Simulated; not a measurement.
## MgZn7O8 (P3m1) as a reference phase

Wanted: MgZn7O8 (P3m1) at rest, in the settings of the defect cells.

Main program and level: unnamed code; plane-wave PAW DFT, PBEsol; relaxation of a reference phase for chemical potentials; PAW set soft_1.

### Step 1. The structure

Symmetry: P3m1, No. 156, trigonal system. Conventional cell: a = 6.490 Å, b = 6.490 Å, c = 5.202 Å, α = 90.00°, β = 90.00°, γ = 120.00°. Nearest to Mg lie 4 O at 1.96 to 1.97 Å. Zn has 4 O at 1.97 to 1.99 Å nearest. Zn has 4 O at 1.97 to 1.98 Å nearest. Nearest to Zn lie 4 O at 1.97 to 1.99 Å. O has 1 Mg at 1.97 Å and 3 Zn at 1.98 Å nearest. O has 4 Zn at 1.98 to 1.99 Å nearest. Farther neighbours and most contacts between anions are not listed.

### Step 2. Reference phase

Cell and atoms are relaxed together, until forces and stress fall under their thresholds.

pbesol/input.yaml

```yaml
crystal:
  lattice:
    - [6.4903883, 0.0, 0.0]
    - [-3.2451942, 5.6208412, 0.0]
    - [0.0, 0.0, 5.2022117]
  atoms:
    - { symbol: Mg, position: [0.0, 0.0, 0.49938855] }
    - { symbol: Zn, position: [0.49921614, 0.99843229, 0.49761269] }
    - { symbol: Zn, position: [0.16672242, 0.83327758, 0.00029223] }
    - { symbol: Zn, position: [0.66655516, 0.83327758, 0.00029223] }
    - { symbol: Zn, position: [0.00156771, 0.50078386, 0.49761269] }
    - { symbol: Zn, position: [0.49921614, 0.50078386, 0.49761269] }
    - { symbol: Zn, position: [0.16672242, 0.33344484, 0.00029223] }
    - { symbol: Zn, position: [0.66666667, 0.33333333, 0.99833887] }
    - { symbol: O, position: [0.0, 0.0, 0.87865826] }
    - { symbol: O, position: [0.66666667, 0.33333333, 0.38006838] }
    - { symbol: O, position: [0.00037238, 0.50018619, 0.87956832] }
    - { symbol: O, position: [0.49981381, 0.50018619, 0.87956832] }
    - { symbol: O, position: [0.49981381, 0.99962762, 0.87956832] }
    - { symbol: O, position: [0.16566748, 0.83433252, 0.38104352] }
    - { symbol: O, position: [0.66866504, 0.83433252, 0.38104352] }
    - { symbol: O, position: [0.16566748, 0.33133496, 0.38104352] }
basis:
  ecutwfc: 420
  xc_grid: 2
hamiltonian:
  xc: pbesol
  pseudopotentials: { kind: paw, paw: { folder: soft_1 }, xc_functional: pbe }
kpoints:
  mp_grid: { grid: [5, 5, 5] }
scf:
  occupations: { method: fermi_dirac, width: 0.01 }
  max_iter: 150
output:
  forces: true
  stress: true
relax:
  f_tol: 0.01
  max_steps: 60
  cell: {}
checkpoint:
  write: "../pbesol.run"
  compress: false
  write_wavefunctions: false
  write_every: 100000
```

On the command line:

```
$ dft run input.yaml --threads 4 --pin off --max-ram 15073MiB --backend cpu --events-out ev --progress --plain --runs-dir out
```

Numbers of over 12 decimals in the logs are rounded to 6 here.

Output:

```text
[... repeated set-up lines and file paths are left out, and long positions are rounded to six places ...]
Engine: dft, aarch64-unknown-linux-gnu
Pseudopotentials: kind: paw
Pseudopotential: Mg, paw, valence charge 10, recommended cutoff 420 eV (normal), soft_1/Mg.paw
Pseudopotential: Zn, paw, valence charge 12, recommended cutoff 420 eV (normal), soft_1/Zn.paw
Pseudopotential: O, paw, valence charge 6, recommended cutoff 420 eV (normal), soft_1/O.paw
Functional definition: PBEsol
  exchange = pbesol_x
  correlation = pbesol_c
Crystal: 16 atoms, lattice volume = 189.784 Å³
Basis set: ecut = 420 eV, 3713 PW (Γ), exchange–correlation on 90×90×72 points (8 copies of the dense FFT grid, shifted against one another)
Bands: 87, of which v1, the nominal top of the filled ones, is band 71 counted from 1 (70 counted from 0)
Symmetry: 6 space group operations
Space group: P3m1 (ITA 156), of the structure as read, at distance tolerance 5.7e-5 Å
k-points: 19 of 125 (time reversal used)
Non-local potential: Mg, projectors of the file, l = 0: 3, l = 1: 2, l = 2: 1
Non-local potential: Zn, projectors of the file, l = 0: 2, l = 1: 2, l = 2: 3, l = 3: 1
Non-local potential: O, projectors of the file, l = 0: 2, l = 1: 2, l = 2: 1
PAW form: soft (Blöchl's): semilocal exchange-correlation on the pseudo side does not see the compensation charge
PAW frozen core: Mg, regenerated for the run's functional, and the local potential with it (the file was generated under x = pbe(κ = 0.804, μ = 0.219515), c = pbe(β = 0.066725))
PAW frozen core: Zn, regenerated for the run's functional, and the local potential with it (the file was generated under x = pbe(κ = 0.804, μ = 0.219515), c = pbe(β = 0.066725))
PAW frozen core: O, regenerated for the run's functional, and the local potential with it (the file was generated under x = pbe(κ = 0.804, μ = 0.219515), c = pbe(β = 0.066725))
PAW one-centre angular grid: Mg, 110 points (default); XC on 64 Gauss nodes
PAW one-centre angular grid: Zn, 590 points (default); XC on 64 Gauss nodes
PAW one-centre angular grid: O, 110 points (default); XC on 64 Gauss nodes
Initial density: superposition of atomic densities (chi_scale 0.1, normalization cell, long waves kept (reshape's long-wave potential 0.01 eV rms))
Initial wavefunctions: pseudopotential atomic-orbital guess
Functional: x = pbesol(κ = 0.804, μ = 0.123457), c = pbesol(β = 0.046)
SCF iter   1: F=—  HF=-29374.106122 eV  |F-HF|=—  |Δ(HF+E_count)|=         —  Δρ=1.06e-1  dr2=1.16e1  ethr=3.10e-3  ⟨swp⟩=6.0  Hψ=7106  notcnv=0  defer=22
preconditioner: auto → Resta (q_TF=auto, 2.600 Å⁻¹)  ε∞=6.1  [insulator: Δε(μ)=1.292 eV  Ē_g=13.798 eV  σ=0.010 eV  W_gap=1.00  n_scr=58 (ndim 8)  ℏωp=31.2 eV  f_vac=0.000  D(μ)=0.00/eV (n_scr^D=0)  ε∞_Penn≈6.1]
SCF iter   2: F=—  HF=-29371.007124 eV  |F-HF|=—  |Δ(HF+E_count)|=    3.10e0  Δρ=2.51e-2  dr2=1.02e0  ethr=3.10e-3  ⟨swp⟩=2.5  Hψ=3214  notcnv=0  defer=168
SCF iter   3: F=—  HF=-29370.621824 eV  |F-HF|=—  |Δ(HF+E_count)|=   3.85e-1  Δρ=1.76e-2  dr2=5.71e-1  ethr=7.15e-4  ⟨swp⟩=2.0  Hψ=3176  notcnv=0  defer=168
SCF iter   4: F=—  HF=-29370.583522 eV  |F-HF|=—  |Δ(HF+E_count)|=   3.83e-2  Δρ=7.38e-3  dr2=8.07e-2  ethr=4.02e-4  ⟨swp⟩=2.4  Hψ=2754  notcnv=0  defer=168
SCF iter   5: F=—  HF=-29370.598370 eV  |F-HF|=—  |Δ(HF+E_count)|=   1.48e-2  Δρ=1.61e-3  dr2=7.56e-3  ethr=5.68e-5  ⟨swp⟩=3.9  Hψ=3215  notcnv=0  defer=168
SCF iter   6: F=—  HF=-29370.598305 eV  |F-HF|=—  |Δ(HF+E_count)|=   6.50e-5  Δρ=7.83e-4  dr2=8.81e-4  ethr=5.32e-6  ⟨swp⟩=2.2  Hψ=2810  notcnv=0  defer=168
SCF iter   7: F=—  HF=-29370.598857 eV  |F-HF|=—  |Δ(HF+E_count)|=   5.52e-4  Δρ=5.33e-4  dr2=3.06e-4  ethr=6.20e-7  ⟨swp⟩=2.0  Hψ=2742  notcnv=0  defer=168
SCF iter   8: F=—  HF=-29370.598697 eV  |F-HF|=—  |Δ(HF+E_count)|=   1.60e-4  Δρ=1.48e-4  dr2=2.99e-5  ethr=2.15e-7  ⟨swp⟩=2.0  Hψ=2676  notcnv=0  defer=168
SCF iter   9: F=—  HF=-29370.598823 eV  |F-HF|=—  |Δ(HF+E_count)|=   1.26e-4  Δρ=2.60e-5  dr2=2.66e-6  ethr=2.11e-8  ⟨swp⟩=2.0  Hψ=2783  notcnv=0  defer=168
SCF iter  10: F=—  HF=-29370.598823 eV  |F-HF|=—  |Δ(HF+E_count)|=   2.57e-7  Δρ=7.27e-6  dr2=1.95e-7  ethr=1.87e-9  ⟨swp⟩=2.0  Hψ=2834  notcnv=0  defer=168
SCF iter  11: F=-29370.598823 eV  HF=-29370.598823 eV  |F-HF|=3.16e-8  |Δ(HF+E_count)|=   3.00e-8  Δρ=5.41e-6  dr2=4.03e-8  ethr=7.04e-11  ⟨swp⟩=4.0  Hψ=5757  notcnv=0
SCF 1 converged in 11 iterations: F = -29370.598823 eV  dr2 = 4.03e-8
  greatest PAW one-centre occupation: 1.000 electrons in one spin orbital (limit 2), on the Mg atom at site 0 (counted from 0), in its partial waves of l = 0
relax step   1: F+E_penalty+E_count = -29370.59882340 eV  Δ(F+E_penalty+E_count) = +0.000e0 eV  max|allowed force component| = 1.129e-1 eV/Å  Δτ_max = 0.0000 Å  P = -0.773 GPa  Ω = 189.784 Å³  (11 SCF iters, dr2 threshold 1.00e-7 eV, accepted)
[... the SCF cycles and remarks between the steps are left out from here to the last step ...]
relax step   2: F+E_penalty+E_count = -29370.60373563 eV  Δ(F+E_penalty+E_count) = -4.912e-3 eV  max|allowed force component| = 6.367e-2 eV/Å  Δτ_max = 0.0045 Å  P = -0.365 GPa  Ω = 189.263 Å³  energy of the carried Pulay correction = +1.491e-3 eV  (5 SCF iters, dr2 threshold 1.60e-6 eV, accepted)
relax step   3: F+E_penalty+E_count = -29370.60642623 eV  Δ(F+E_penalty+E_count) = -2.691e-3 eV  max|allowed force component| = 8.030e-3 eV/Å  Δτ_max = 0.0049 Å  P = +0.024 GPa  Ω = 188.782 Å³  energy of the carried Pulay correction = +2.873e-3 eV  (5 SCF iters, dr2 threshold 4.11e-7 eV, accepted)
Initial wavefunctions: pseudopotential atomic-orbital guess (no wavefunctions were taken with the density)
iter 1 solved again at ethr=3.39e-8 eV; its pass at ethr=3.10e-3 eV (dr2=4.81e-5 eV) is discarded
SCF iter   1: F=—  HF=-29370.603840 eV  |F-HF|=—  |Δ(HF+E_count)|=         —  Δρ=4.19e-5  dr2=9.02e-7  ethr=3.39e-8  ⟨swp⟩=4.2  Hψ=12614  notcnv=0
SCF iter   2: F=—  HF=-29370.603966 eV  |F-HF|=—  |Δ(HF+E_count)|=   1.26e-4  Δρ=3.73e-5  dr2=1.08e-6  ethr=6.35e-10  ⟨swp⟩=2.0  Hψ=3002  notcnv=0
SCF iter   3: F=—  HF=-29370.603966 eV  |F-HF|=—  |Δ(HF+E_count)|=   7.21e-8  Δρ=1.01e-5  dr2=9.78e-8  ethr=6.35e-10  ⟨swp⟩=2.0  Hψ=2493  notcnv=0
SCF iter   4: F=—  HF=-29370.603966 eV  |F-HF|=—  |Δ(HF+E_count)|=   2.62e-8  Δρ=2.58e-6  dr2=1.12e-8  ethr=6.89e-11  ⟨swp⟩=2.0  Hψ=2774  notcnv=0
SCF iter   5: F=—  HF=-29370.603966 eV  |F-HF|=—  |Δ(HF+E_count)|=   6.56e-9  Δρ=1.78e-6  dr2=6.13e-9  ethr=7.91e-12  ⟨swp⟩=2.3  Hψ=2906  notcnv=0
SCF iter   6: F=—  HF=-29370.603966 eV  |F-HF|=—  |Δ(HF+E_count)|=  1.31e-10  Δρ=5.11e-7  dr2=5.41e-10  ethr=4.32e-12  ⟨swp⟩=2.0  Hψ=2775  notcnv=0
SCF iter   7: F=-29370.603966 eV  HF=-29370.603966 eV  |F-HF|=1.82e-11  |Δ(HF+E_count)|=  2.69e-10  Δρ=2.10e-7  dr2=5.05e-11  ethr=1.00e-12  ⟨swp⟩=4.3  Hψ=5766  notcnv=0
SCF 4 converged in 7 iterations: F = -29370.603966 eV  dr2 = 5.05e-11
relax step   4: F+E_penalty+E_count = -29370.60396589 eV  Δ(F+E_penalty+E_count) = +2.460e-3 eV  max|allowed force component| = 7.980e-3 eV/Å  Δτ_max = 0.0000 Å  P = +0.001 GPa  Ω = 188.782 Å³  stress off target by 1.45e-2 GPa  SCF on the basis re-selected at this cell (its energy is not comparable with the rows above)  (7 SCF iters)
basis re-selected at this cell: Δ(F+E_penalty+E_count) = +2.460e-3 eV, ΔP = -0.022 GPa vs the last step (what re-selecting the basis moved, of the pressure what is left beyond the Pulay correction that the steps carried, after the strain that the cell walked [...]
SCF converged after 7 iterations
Free energy (F): -29370.603966 eV
Harris-Foulkes:  -29370.603966 eV  (|F-HF|=1.82e-11)
Internal energy: -29370.603966 eV  (E = F + TS)
E sigma→0 (E₀):  -29370.603966 eV
Fermi energy:    7.396361 eV
--- Per-component energies (eV) ---
  E_band       = -122.050004
  E_kinetic    = 2445.160426
  E_local      = -17472.037247  (includes V_loc(G=0)·N_el)
  E_nonlocal   = 6399.893131
  E_hartree    = 6484.361013
  E_xc         = -1132.209547
  E_vxc        = -1114.476323  (∫ρ·V_xc dr)
  E_paw        = -14580.894057  (= ΣΔE_a)
  E_vpaw       = -3349.317155  (= ΣTr[D̂ρ^β])
  E_aug_tail   = 0.004683  (compensation charges beyond the density's cutoff)
  E_ewald      = -11520.805024
  E_core_change = 5.922657  (= ΣΔE_core)
  E_smearing   = -0.000000  (= −TS)
  E_closure    = -0.000000  (closes the sum)
  Σ components = -29370.603966   (vs F -29370.603966, Δ=0.00e0)
--- Forces (eV/Å), atoms counted from 1 ---
  atom   1  Mg     0.00000000     0.00000000     0.00106164
  atom   2  Zn    -0.00000000     0.00041727     0.00762862
  atom   3  Zn    -0.00054571     0.00031506     0.00677874
  atom   4  Zn     0.00054571     0.00031506     0.00677874
  atom   5  Zn    -0.00036136    -0.00020863     0.00762862
  atom   6  Zn     0.00036136    -0.00020863     0.00762862
  atom   7  Zn     0.00000000    -0.00063013     0.00677874
  atom   8  Zn    -0.00000000    -0.00000000     0.00754126
  atom   9  O      0.00000000     0.00000000    -0.00181416
  atom  10  O     -0.00000000    -0.00000000    -0.00658246
  atom  11  O     -0.00058179    -0.00033589    -0.00797972
  atom  12  O      0.00058179    -0.00033589    -0.00797972
  atom  13  O     -0.00000000     0.00067179    -0.00797972
  atom  14  O      0.00198679    -0.00114707    -0.00649610
  atom  15  O     -0.00198679    -0.00114707    -0.00649610
  atom  16  O     -0.00000000     0.00229415    -0.00649610
  max |Σ_I F_I| component: 8.76e-7 eV/Å
--- Stress (GPa, compression-positive) ---
        0.008983      -0.000000       0.000000
       -0.000000       0.008983      -0.000000
        0.000000      -0.000000      -0.014486
  P = ⅓ Tr σ = 0.0012 GPa (0.012 kbar)
--- Relaxed structure (3 steps of the walk, 3 accepted, 1 SCFs on fresh bases) ---
  F+E_penalty+E_count = -29370.60396589 eV   max|allowed force component| = 7.980e-3 eV/Å   (the final SCF, on the basis selected at the relaxed cell)
  cell:  # Å, volume = 188.7816 Å³
    - [6.472972, 2.8790050563886828e-8, -1.5871574396103306e-18]
    - [-3.236486, 5.605758, 7.288155573386223e-19]
    - [-1.2721471475482266e-18, 0, 5.202614]
  atoms:
    - { symbol: Mg, position: [2.5759360288460958e-17, -2.7182156707686218e-17, 0.500296] }
    - { symbol: Zn, position: [0.499249, 0.998499, 0.497801] }
    - { symbol: Zn, position: [0.166944, 0.833056, 0.000628] }
    - { symbol: Zn, position: [0.666112, 0.833056, 0.000628] }
    - { symbol: Zn, position: [0.001501, 0.500751, 0.497801] }
    - { symbol: Zn, position: [0.499249, 0.500751, 0.497801] }
    - { symbol: Zn, position: [0.166944, 0.333888, 0.000628] }
    - { symbol: Zn, position: [0.666667, 0.333333, 0.998613] }
    - { symbol: O, position: [2.583944577941359e-17, -2.7182156708097526e-17, 0.880465] }
    - { symbol: O, position: [0.666667, 0.333333, 0.379449] }
    - { symbol: O, position: [0.000104, 0.500052, 0.879003] }
    - { symbol: O, position: [0.499948, 0.500052, 0.879003] }
    - { symbol: O, position: [0.499948, 0.999896, 0.879003] }
    - { symbol: O, position: [0.166228, 0.833772, 0.380295] }
    - { symbol: O, position: [0.667544, 0.833772, 0.380295] }
    - { symbol: O, position: [0.166228, 0.332456, 0.380295] }
```

Wall time 35 s (4 threads of Arm Neoverse V1, shared host); peak memory 0.79 GiB; 2.2 min of CPU time.

The steps of the relaxation:

| step | energy less that of the first step (eV) | largest force component (eV/Å) | pressure (GPa) | volume (Å³) |
| --- | --- | --- | --- | --- |
| 1 | 0.0000 | 0.1129 | -0.77 | 189.78 |
| 2 | -0.0049 | 0.0637 | -0.37 | 189.26 |
| 3 | -0.0076 | 0.0080 | 0.02 | 188.78 |
| 4* | -0.0051 | 0.0080 | 0.00 | 188.78 |

Relaxation steps marked * repeat the geometry before them on a plane-wave basis chosen anew for their cell, so energy and pressure can jump there.

The run keeps the 6 symmetry operations that it works with, so distortions that break them were not tested.

| conventional cell, symmetrised | before | after | change |
| --- | --- | --- | --- |
| a (Å) | 6.490 | 6.473 | -0.3 % |
| b (Å) | 6.490 | 6.473 | -0.3 % |
| c (Å) | 5.202 | 5.203 | +0.0 % |
| volume (Å³/atom) | 11.86 | 11.80 | -0.5 % |

Final coordinates:

```xyz
16
Lattice="6.4730 0.0000 0.0000 -3.2365 5.6058 0.0000 0.0000 0.0000 5.2026" Properties=species:S:1:pos:R:3 pbc="T T T"
Mg    0.0000    0.0000    2.6028
Zn    0.0000    5.5973    2.5899
Zn   -1.6156    4.6699    0.0033
Zn    1.6156    4.6699    0.0033
Zn   -1.6110    2.8071    2.5899
Zn    1.6110    2.8071    2.5899
Zn    0.0000    1.8717    0.0033
Zn    3.2365    1.8686    5.1954
O     0.0000    0.0000    4.5807
O     3.2365    1.8686    1.9741
O    -1.6177    2.8032    4.5731
O     1.6177    2.8032    4.5731
O     0.0000    5.6052    4.5731
O    -1.6225    4.6739    1.9785
O     1.6225    4.6739    1.9785
O     0.0000    1.8637    1.9785
```

Numbers from this step:

```yaml
energy_per_atom_on_the_program_s_zero: -1835.6627 eV
```

The relaxation ends with a largest force component of 0.0080 eV/Å and a pressure of 0.00 GPa.

### Step 3. Summary of results

```json
{"formation energy from Mg (hcp), Zn (hcp) and O (O2 molecule)": "-1.618 eV/atom", "volume per atom, start and end": "11.86 and 11.80 Å³", "cell vectors at the end, lengths": "6.473, 6.473, 5.203 Å"}
```

In words: The cell shrank by 0.5 % in volume. First to last step the energy falls by 0.005 eV, across changes of basis; the largest move, 0.009 Å, is that of O9. The energy per atom is on the program's own zero and has a meaning only in differences between runs alike.

[Logs are printed without paths, hosts, clocks, repeated set-up lines and the standing remarks that a program may print on its own settings, such as how far it seeks lower states.]

[Elemental Th, Pa, Ac and Ra were run at their measured lattice, without relaxation.]

[Hosts, paths, dates, database ids (printed as entryN), source tags and the programs' standing remarks are cut or masked in the printed files.]
